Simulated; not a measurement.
## Charge state 0 of Mg_i (void) in SiC (F-43m)

One charge state (0) of a interstitial in SiC (F-43m), run in a cell of 54 host atoms with 1 Mg put in.

Calculated with an electronic-structure code; plane-wave PAW DFT, r2SCAN; relaxation and single points of a defect supercell.

### Step 1. The structure

The cell holds 55 atoms: 27 Si, 27 C and 1 Mg. Its edges and angles: a = 9.242 Å, b = 9.242 Å, c = 9.242 Å, α = 60.0°, β = 60.0°, γ = 60.0°. It derives from SiC (space group F-43m). Nearest the centre at fractional (0.250, 0.250, 0.917): Mg55 at 0.00 Å, Si25 at 1.89 Å, Si7 at 1.89 Å, Si19 at 1.89 Å, Si29 at 1.89 Å, C20 at 2.18 Å, C8 at 2.18 Å, C2 at 2.18 Å.

Known beforehand: the electronic dielectric constant, 7.06, and the static one, 10.43, computed on the host (DFPT, PBEsol, on the r2SCAN cell), and a cell off the functional's own equilibrium shifts the ionic part.

The cell's shortest repeat is 9.2 Å.

### Step 2. Geometry, r2SCAN

Random displacements of about 0.05 Å break the site symmetry at the start, so that the relaxation can reach a distorted minimum if there is one. Forces are taken on a 2×2×2 shifted mesh.

Input file q0.relax/input.yaml:

```yaml
crystal:
  lattice:
    - [0.0, 6.53488873, 6.53488873]
    - [6.53488873, 0.0, 6.53488873]
    - [6.53488873, 6.53488873, 0.0]
  atoms:
    - { symbol: Si, position: [0.0, 0.0, 0.0] }
    - { symbol: C, position: [0.08333333, 0.08333333, 0.08333333] }
    - { symbol: Si, position: [0.0, 0.0, 0.33333333] }
    - { symbol: C, position: [0.08333333, 0.08333333, 0.41666667] }
    - { symbol: Si, position: [0.0, 0.0, 0.66666667] }
    - { symbol: C, position: [0.08333333, 0.08333333, 0.75] }
    - { symbol: Si, position: [0.0, 0.33333333, 0.0] }
    - { symbol: C, position: [0.08333333, 0.41666667, 0.08333333] }
    - { symbol: Si, position: [0.0, 0.33333333, 0.33333333] }
    - { symbol: C, position: [0.08333333, 0.41666667, 0.41666667] }
    - { symbol: Si, position: [0.0, 0.33333333, 0.66666667] }
    - { symbol: C, position: [0.08333333, 0.41666667, 0.75] }
    - { symbol: Si, position: [0.0, 0.66666667, 0.0] }
    - { symbol: C, position: [0.08333333, 0.75, 0.08333333] }
    - { symbol: Si, position: [0.0, 0.66666667, 0.33333333] }
    - { symbol: C, position: [0.08333333, 0.75, 0.41666667] }
    - { symbol: Si, position: [0.0, 0.66666667, 0.66666667] }
    - { symbol: C, position: [0.08333333, 0.75, 0.75] }
    - { symbol: Si, position: [0.33333333, 0.0, 0.0] }
    - { symbol: C, position: [0.41666667, 0.08333333, 0.08333333] }
    - { symbol: Si, position: [0.33333333, 0.0, 0.33333333] }
    - { symbol: C, position: [0.41666667, 0.08333333, 0.41666667] }
    - { symbol: Si, position: [0.33333333, 0.0, 0.66666667] }
    - { symbol: C, position: [0.41666667, 0.08333333, 0.75] }
    - { symbol: Si, position: [0.33333333, 0.33333333, 0.0] }
    - { symbol: C, position: [0.41666667, 0.41666667, 0.08333333] }
    - { symbol: Si, position: [0.33333333, 0.33333333, 0.33333333] }
    - { symbol: C, position: [0.41666667, 0.41666667, 0.41666667] }
    - { symbol: Si, position: [0.33333333, 0.33333333, 0.66666667] }
    - { symbol: C, position: [0.41666667, 0.41666667, 0.75] }
    - { symbol: Si, position: [0.33333333, 0.66666667, 0.0] }
    - { symbol: C, position: [0.41666667, 0.75, 0.08333333] }
    - { symbol: Si, position: [0.33333333, 0.66666667, 0.33333333] }
    - { symbol: C, position: [0.41666667, 0.75, 0.41666667] }
    - { symbol: Si, position: [0.33333333, 0.66666667, 0.66666667] }
    - { symbol: C, position: [0.41666667, 0.75, 0.75] }
    - { symbol: Si, position: [0.66666667, 0.0, 0.0] }
    - { symbol: C, position: [0.75, 0.08333333, 0.08333333] }
    - { symbol: Si, position: [0.66666667, 0.0, 0.33333333] }
    - { symbol: C, position: [0.75, 0.08333333, 0.41666667] }
    - { symbol: Si, position: [0.66666667, 0.0, 0.66666667] }
    - { symbol: C, position: [0.75, 0.08333333, 0.75] }
    - { symbol: Si, position: [0.66666667, 0.33333333, 0.0] }
    - { symbol: C, position: [0.75, 0.41666667, 0.08333333] }
    - { symbol: Si, position: [0.66666667, 0.33333333, 0.33333333] }
    - { symbol: C, position: [0.75, 0.41666667, 0.41666667] }
    - { symbol: Si, position: [0.66666667, 0.33333333, 0.66666667] }
    - { symbol: C, position: [0.75, 0.41666667, 0.75] }
    - { symbol: Si, position: [0.66666667, 0.66666667, 0.0] }
    - { symbol: C, position: [0.75, 0.75, 0.08333333] }
    - { symbol: Si, position: [0.66666667, 0.66666667, 0.33333333] }
    - { symbol: C, position: [0.75, 0.75, 0.41666667] }
    - { symbol: Si, position: [0.66666667, 0.66666667, 0.66666667] }
    - { symbol: C, position: [0.75, 0.75, 0.75] }
    - { symbol: Mg, position: [0.25, 0.25, 0.916667] }
  host:
    repeats: [3, 3, 3]
    atoms:
      - { symbol: Si, position: [0.0, 0.0, 0.0] }
      - { symbol: C, position: [0.25, 0.25, 0.25] }
basis:
  ecutwfc: 500
  xc_grid: 2
hamiltonian:
  xc: r2scan
  pseudopotentials: { kind: paw, paw: { folder: soft_1 } }
kpoints:
  mp_grid: { grid: [2, 2, 2], shift: [0.5, 0.5, 0.5] }
scf:
  occupations: { method: fixed }
  max_iter: 80
output:
  forces: true
  charged_corrections:
    epsilon: 7.06
    static_epsilon: 10.43
    defect_position: [0.25, 0.25, 0.916667]
relax:
  f_tol: 0.02
  max_steps: 80
  random_displacement: { amplitude: 0.05, seed: 620 }
checkpoint:
  write: "../q0.relax.run"
  compress: false
  write_wavefunctions: true
  write_every: 100000
```

Command:

```console
dft run input.yaml --threads 4 --pin off --max-ram 7536MiB --backend cpu --events-out ev --progress --plain --runs-dir out
```

Numbers of over 12 decimals in the logs are rounded to 6 here.

What it wrote:

```text
[... repeated set-up lines and file paths are left out, and long positions are rounded to six places ...]
Engine: dft, aarch64-unknown-linux-gnu
Pseudopotentials: kind: paw
Pseudopotential: Si, paw, valence charge 4, recommended cutoff 500 eV (meta_gga), soft_1/Si.paw
Pseudopotential: C, paw, valence charge 4, recommended cutoff 500 eV (meta_gga), soft_1/C.paw
Pseudopotential: Mg, paw, valence charge 10, recommended cutoff 500 eV (meta_gga), soft_1/Mg.paw
Functional definition: r2SCAN
  parameter k0 = 0.174
  parameter k1 = 0.065
  parameter a1 = 4.9479
  exchange = r2scan_x(k0 = k0, k1 = k1, a1 = a1)
  correlation = r2scan_c
Crystal: 55 atoms, lattice volume = 558.142 Å³
Basis set: ecut = 500 eV, 14163 PW (Γ), exchange–correlation on 144×144×144 points (8 copies of the dense FFT grid, shifted against one another)
Bands: 168, of which v1, the nominal top of the filled ones, is band 113 counted from 1 (112 counted from 0)
Symmetry: 1 space group operations
k-points: 4 of 8 (time reversal used)
Non-local potential: Si, projectors of the file, l = 0: 2, l = 1: 2, l = 2: 1
Non-local potential: C, projectors of the file, l = 0: 2, l = 1: 2, l = 2: 1
Non-local potential: Mg, projectors of the file, l = 0: 3, l = 1: 2, l = 2: 1
PAW form: soft (Blöchl's): semilocal exchange-correlation on the pseudo side does not see the compensation charge
PAW frozen core: Si, regenerated for the run's functional (the file was generated under x = pbe(κ = 0.804, μ = 0.219515), c = pbe(β = 0.066725))
PAW frozen core: C, regenerated for the run's functional (the file was generated under x = pbe(κ = 0.804, μ = 0.219515), c = pbe(β = 0.066725))
PAW frozen core: Mg, regenerated for the run's functional (the file was generated under x = pbe(κ = 0.804, μ = 0.219515), c = pbe(β = 0.066725))
PAW one-centre angular grid: Si, 302 points (default); XC on 160 Gauss nodes
PAW one-centre angular grid: C, 302 points (default); XC on 219 of its mesh's 2255 points in the sphere
PAW one-centre angular grid: Mg, 302 points (default); XC on 224 Gauss nodes
Initial density: superposition of atomic densities (chi_scale 0.1, normalization cell, long waves kept (reshape's long-wave potential 0.20 eV rms))
Initial wavefunctions: pseudopotential atomic-orbital guess
Functional: x = r2scan, c = r2scan; τ floored in thin density (d = 2e-4 eV/Å³)
SCF iter   1: F=—  HF=-26003.374565 eV  |F-HF|=—  |Δ(HF+E_count)|=         —  Δρ=1.30e-1  dr2=1.20e2  dr2_τ=1.35e1  ethr=3.10e-3  ⟨swp⟩=5.0  Hψ=2360  notcnv=0  defer=199
preconditioner: auto → Resta (q_TF=auto, 2.347 Å⁻¹)  ε∞=3.9  [insulator: Δε(μ)=0.400 eV  Ē_g=13.552 eV  n_scr=112 (ndim 8)  ℏωp=23.2 eV  f_vac=0.000  ε∞_Penn≈3.9]
SCF iter   2: F=—  HF=-25973.951991 eV  |F-HF|=—  |Δ(HF+E_count)|=    2.94e1  Δρ=4.93e-2  dr2=1.34e1  dr2_τ=1.24e0  ethr=3.10e-3  ⟨swp⟩=3.8  Hψ=1591  notcnv=0  defer=209
SCF iter   3: F=—  HF=-25974.198987 eV  |F-HF|=—  |Δ(HF+E_count)|=   2.47e-1  Δρ=1.80e-2  dr2=1.18e0  dr2_τ=4.31e-2  ethr=3.10e-3  ⟨swp⟩=2.2  Hψ=1062  notcnv=0  defer=212
SCF iter   4: F=—  HF=-25974.434939 eV  |F-HF|=—  |Δ(HF+E_count)|=   2.36e-1  Δρ=1.80e-3  dr2=1.47e-2  dr2_τ=2.08e-3  ethr=5.23e-4  ⟨swp⟩=3.0  Hψ=919  notcnv=0  defer=212
SCF iter   5: F=—  HF=-25974.436656 eV  |F-HF|=—  |Δ(HF+E_count)|=   1.72e-3  Δρ=4.88e-4  dr2=1.18e-3  dr2_τ=8.62e-5  ethr=6.49e-6  ⟨swp⟩=3.0  Hψ=943  notcnv=0  defer=212
SCF iter   6: F=—  HF=-25974.436776 eV  |F-HF|=—  |Δ(HF+E_count)|=   1.20e-4  Δρ=1.11e-4  dr2=7.14e-5  dr2_τ=7.06e-6  ethr=5.23e-7  ⟨swp⟩=2.0  Hψ=1129  notcnv=0  defer=212
SCF iter   7: F=-25974.436793 eV  HF=-25974.436795 eV  |F-HF|=1.03e-6  |Δ(HF+E_count)|=   1.80e-5  Δρ=2.70e-5  dr2=4.61e-6  dr2_τ=3.43e-7  ethr=4.42e-9  ⟨swp⟩=5.0  Hψ=2312  notcnv=0
SCF 1 converged in 7 iterations: F = -25974.436793 eV  dr2 = 4.61e-6
  greatest PAW one-centre occupation: 1.000 electrons in one spin orbital (limit 2), on the Mg atom at site 54 (counted from 0), in its partial waves of l = 1
relax step   1: F+E_penalty+E_count = -25974.43679347 eV  Δ(F+E_penalty+E_count) = +0.000e0 eV  max|allowed force component| = 1.022e1 eV/Å  Δτ_max = 0.0000 Å  (7 SCF iters, dr2 threshold 1.00e-5 eV, accepted)
[... the SCF cycles and remarks between the steps are left out from here to the last step ...]
relax step   2: F+E_penalty+E_count = -25982.28872313 eV  Δ(F+E_penalty+E_count) = -7.852e0 eV  max|allowed force component| = 3.565e0 eV/Å  Δτ_max = 0.1999 Å  (6 SCF iters, dr2 threshold 1.00e-4 eV, accepted)
relax step   3: F+E_penalty+E_count = -25983.59200730 eV  Δ(F+E_penalty+E_count) = -1.303e0 eV  max|allowed force component| = 2.249e-1 eV/Å  Δτ_max = 0.1056 Å  (5 SCF iters, dr2 threshold 1.00e-4 eV, accepted)
relax step   4: F+E_penalty+E_count = -25983.55964616 eV  Δ(F+E_penalty+E_count) = +3.236e-2 eV  max|allowed force component| = 4.662e-1 eV/Å  Δτ_max = 0.0407 Å  (5 SCF iters, dr2 threshold 3.16e-6 eV, rejected (line search))
relax step   5: F+E_penalty+E_count = -25983.60947320 eV  Δ(F+E_penalty+E_count) = -1.747e-2 eV  max|allowed force component| = 4.461e-2 eV/Å  Δτ_max = 0.0126 Å  (6 SCF iters, accepted)
relax step   6: F+E_penalty+E_count = -25983.61048628 eV  Δ(F+E_penalty+E_count) = -1.013e-3 eV  max|allowed force component| = 6.216e-2 eV/Å  Δτ_max = 0.0026 Å  (5 SCF iters, accepted)
relax step   7: F+E_penalty+E_count = -25983.60398828 eV  Δ(F+E_penalty+E_count) = +6.498e-3 eV  max|allowed force component| = 1.471e-1 eV/Å  Δτ_max = 0.0222 Å  (6 SCF iters, rejected (line search))
relax step   8: F+E_penalty+E_count = -25983.61257486 eV  Δ(F+E_penalty+E_count) = -2.089e-3 eV  max|allowed force component| = 6.449e-2 eV/Å  Δτ_max = 0.0074 Å  (6 SCF iters, accepted)
relax step   9: F+E_penalty+E_count = -25983.55392271 eV  Δ(F+E_penalty+E_count) = +5.865e-2 eV  max|allowed force component| = 3.571e-1 eV/Å  Δτ_max = 0.0579 Å  (5 SCF iters, dr2 threshold 4.16e-6 eV, rejected (line search))
relax step  10: F+E_penalty+E_count = -25983.61404955 eV  Δ(F+E_penalty+E_count) = -1.475e-3 eV  max|allowed force component| = 4.264e-2 eV/Å  Δτ_max = 0.0067 Å  (7 SCF iters, accepted)
relax step  11: F+E_penalty+E_count = -25983.61468798 eV  Δ(F+E_penalty+E_count) = -6.384e-4 eV  max|allowed force component| = 4.110e-2 eV/Å  Δτ_max = 0.0102 Å  (4 SCF iters, dr2 threshold 7.95e-7 eV, accepted)
relax step  12: F+E_penalty+E_count = -25983.61523902 eV  Δ(F+E_penalty+E_count) = -5.510e-4 eV  max|allowed force component| = 2.380e-2 eV/Å  Δτ_max = 0.0029 Å  (4 SCF iters, dr2 threshold 7.39e-7 eV, accepted)
SCF iter   1: F=—  HF=-25983.615693 eV  |F-HF|=—  |Δ(HF+E_count)|=         —  Δρ=1.04e-4  dr2=6.96e-5  dr2_τ=4.95e-5  ethr=2.38e-7  ⟨swp⟩=5.0  Hψ=1332  notcnv=0  defer=212
SCF iter   2: F=—  HF=-25983.615460 eV  |F-HF|=—  |Δ(HF+E_count)|=   2.33e-4  Δρ=5.51e-5  dr2=1.58e-5  dr2_τ=1.43e-7  ethr=3.08e-8  ⟨swp⟩=2.0  Hψ=956  notcnv=0  defer=212
SCF iter   3: F=—  HF=-25983.615458 eV  |F-HF|=—  |Δ(HF+E_count)|=   1.71e-6  Δρ=1.02e-5  dr2=4.28e-7  dr2_τ=3.86e-8  ethr=7.00e-9  ⟨swp⟩=2.0  Hψ=839  notcnv=0  defer=212
SCF iter   4: F=-25983.615458 eV  HF=-25983.615458 eV  |F-HF|=1.74e-8  |Δ(HF+E_count)|=   1.58e-7  Δρ=2.93e-6  dr2=3.75e-8  dr2_τ=1.80e-9  ethr=4.42e-11  ⟨swp⟩=5.0  Hψ=2289  notcnv=0
SCF 13 converged in 4 iterations: F = -25983.615458 eV  dr2 = 3.75e-8
relax step  13: F+E_penalty+E_count = -25983.61545826 eV  Δ(F+E_penalty+E_count) = -2.192e-4 eV  max|allowed force component| = 1.229e-2 eV/Å  Δτ_max = 0.0013 Å  (4 SCF iters, accepted)
NSCF: frozen V_eff on 4 k-points
the band table was solved once a step of the walk had ended and its energy, with any forces and stress, was formed, with the checks that follow a solve (3999 applications of the Hamiltonian). They found nothing against the state; [...]
iter 1 solved again at ethr=1.66e-11 eV; its pass at ethr=3.10e-3 eV (dr2=3.76e-8 eV) is discarded
SCF iter   1: F=—  HF=-25983.615458 eV  |F-HF|=—  |Δ(HF+E_count)|=         —  Δρ=2.93e-6  dr2=3.75e-8  dr2_τ=1.80e-9  ethr=1.66e-11  ⟨swp⟩=1.0  Hψ=1880  notcnv=0
SCF iter   2: F=-25983.615458 eV  HF=-25983.615458 eV  |F-HF|=7.67e-9  |Δ(HF+E_count)|=   1.35e-8  Δρ=1.84e-6  dr2=1.51e-8  dr2_τ=2.19e-10  ethr=1.66e-11  ⟨swp⟩=3.0  Hψ=1557  notcnv=0
SCF 14 converged in 2 iterations: F = -25983.615458 eV  dr2 = 1.51e-8
NSCF: frozen V_eff on 4 k-points
the band table was solved once a step of the walk had ended and its energy, with any forces and stress, was formed, with the checks that follow a solve (2477 applications of the Hamiltonian). They found nothing against the state; [...]
SCF converged after 2 iterations
Free energy (F): -25983.615458 eV
Harris-Foulkes:  -25983.615458 eV  (|F-HF|=7.67e-9)
Internal energy: -25983.615458 eV  (E = F + TS)
E sigma→0 (E₀):  -25983.615458 eV
Fermi energy:    12.210300 eV
--- Per-component energies (eV) ---
  E_band       = 420.140585
  E_kinetic    = 3703.050419
  E_local      = -4583.173830  (includes V_loc(G=0)·N_el)
  E_nonlocal   = 1386.028840
  E_hartree    = 1648.880927
  E_xc         = -2772.373671
  E_vxc        = -3229.742576  (∫ρ·V_xc dr)
  E_paw        = -17039.491438  (= ΣΔE_a)
  E_vpaw       = -304.917166  (= ΣTr[D̂ρ^β])
  E_aug_tail   = 0.000369  (compensation charges beyond the density's cutoff)
  E_vtau       = 151.132795  (kinetic-family band-sum trace: ∫τ·v_τ [+ j·A + Jᵃ·Aᵃ] dr)
  E_ewald      = -8323.778277
  E_core_change = -2.758797  (= ΣΔE_core)
  E_smearing   = -0.000000  (= −TS)
  E_closure    = 0.000000  (closes the sum)
  Σ components = -25983.615458   (vs F -25983.615458, Δ=0.00e0)
--- Forces (eV/Å), atoms counted from 1 ---
  atom   1  Si     0.00167935     0.00336545     0.00550733
  atom   2  C      0.00063827     0.00029699    -0.00625532
  [... 4 atoms left out ...]
  atom   7  Si     0.00119291    -0.00321730     0.00428950
  atom   8  C      0.00160755    -0.00112297    -0.00041589
  [... 10 atoms left out ...]
  atom  19  Si     0.00237840    -0.00568496     0.00328957
  atom  20  C     -0.00161862    -0.00148325    -0.00204120
  [... 3 atoms left out ...]
  atom  24  C      0.00173653     0.00006211    -0.00055562
  atom  25  Si    -0.00537933    -0.01230260     0.00917941
  [... 3 atoms left out ...]
  atom  29  Si     0.01008807     0.00730559     0.00744122
  atom  30  C      0.00086516     0.00014823     0.00244567
  [... 24 atoms left out ...]
  atom  55  Mg    -0.01190550     0.00558546    -0.01097597
  max |Σ_I F_I| component: 4.25e-3 eV/Å
--- Band table (eV) ---
  k-point 0: bands = ["-68.1111", "-33.2593", "-33.2590", "-33.2570", [... 160 left out ...] "18.5290", "18.5296", "18.6089", "18.8317"]
  k-point 1: bands = ["-68.1111", "-33.2593", "-33.2590", "-33.2570", [... 160 left out ...] "18.2453", "18.3178", "18.3814", "18.5174"]
  [... further k-points left out ...]
--- Relaxed structure (13 steps of the walk, 10 accepted, 0 SCFs on fresh bases) ---
  F+E_penalty+E_count = -25983.61545826 eV   max|allowed force component| = 1.229e-2 eV/Å
  atoms:
    - { symbol: Si, position: [0.000249, -0.000226, -0.001666] }
    - { symbol: C, position: [0.084184, 0.084057, 0.082332] }
    [... 4 atoms left out ...]
    - { symbol: Si, position: [-0.032379, 0.346448, 0.008514] }
    - { symbol: C, position: [0.084748, 0.415870, 0.082430] }
    [... 10 atoms left out ...]
    - { symbol: Si, position: [0.343112, -0.033423, 0.013026] }
    - { symbol: C, position: [0.417054, 0.083631, 0.082401] }
    [... 3 atoms left out ...]
    - { symbol: C, position: [0.417018, 0.083006, 0.750487] }
    - { symbol: Si, position: [0.344912, 0.343588, 0.010624] }
    [... 3 atoms left out ...]
    - { symbol: Si, position: [0.347557, 0.341854, 0.632885] }
    - { symbol: C, position: [0.416974, 0.415852, 0.750140] }
    [... 24 atoms left out ...]
    - { symbol: Mg, position: [0.250587, 0.249676, 0.915801] }
```

Wall time 4.7 min (4 threads of Arm Neoverse V1, shared host); peak memory 2.8 GiB.

Step by step:

```
step  energy less that of the first step (eV)  largest force component (eV/Å)
   1                                   0.0000                         10.2231
   2                                  -7.8519                          3.5649
   3                                  -9.1552                          0.2249
   4                                  -9.1229                          0.4662
   5                                  -9.1727                          0.0446
   6                                  -9.1737                          0.0622
   7                                  -9.1672                          0.1471
   8                                  -9.1758                          0.0645
   9                                  -9.1171                          0.3571
  10                                  -9.1773                          0.0426
  11                                  -9.1779                          0.0411
  12                                  -9.1784                          0.0238
  13                                  -9.1787                          0.0123
```

Relaxation steps 4, 7, 9 were tried and not accepted.

The atoms that moved most (Å, from the sites as typed, ahead of the random displacement, the mean shift of all atoms taken out):

```
atom      dx      dy      dz  length
Si29  -0.159  -0.129   0.146   0.252
 Si7   0.147  -0.157  -0.128   0.251
Si19  -0.127   0.148  -0.157   0.250
Si25   0.142   0.144   0.140   0.246
 C28  -0.061  -0.069   0.065   0.113
 C44   0.065  -0.061  -0.068   0.112
 C32  -0.068   0.065  -0.061   0.112
 C26   0.063   0.063   0.064   0.110
```

The largest force component ends at 0.0123 eV/Å, within the tolerance of 0.02 eV/Å. The energy fell by 9.18 eV, counted from the randomly displaced start.

Neighbours of Mg55 at the end:

```
atom  distance (Å)
Si29         2.135
 Si7         2.135
Si25         2.136
Si19         2.136
 C12         2.168
 C24         2.169
  C2         2.170
 C30         2.173
  C8         2.175
 C20         2.177
```

(Part 1 of 2 ends here.)

[Logs are printed without paths, hosts, clocks, repeated set-up lines and the standing remarks that a program may print on its own settings, such as how far it seeks lower states.]

[Hosts, paths, dates, database ids (printed as entryN), source tags and the programs' standing remarks are cut or masked in the printed files.]

[A defect's name tells the site on which it was built; relaxed atoms can leave that site.]

[For some hosts the program warned that the k-mesh of the response run may be too coarse for force constants and the static dielectric constant; such warnings are not shown here.]
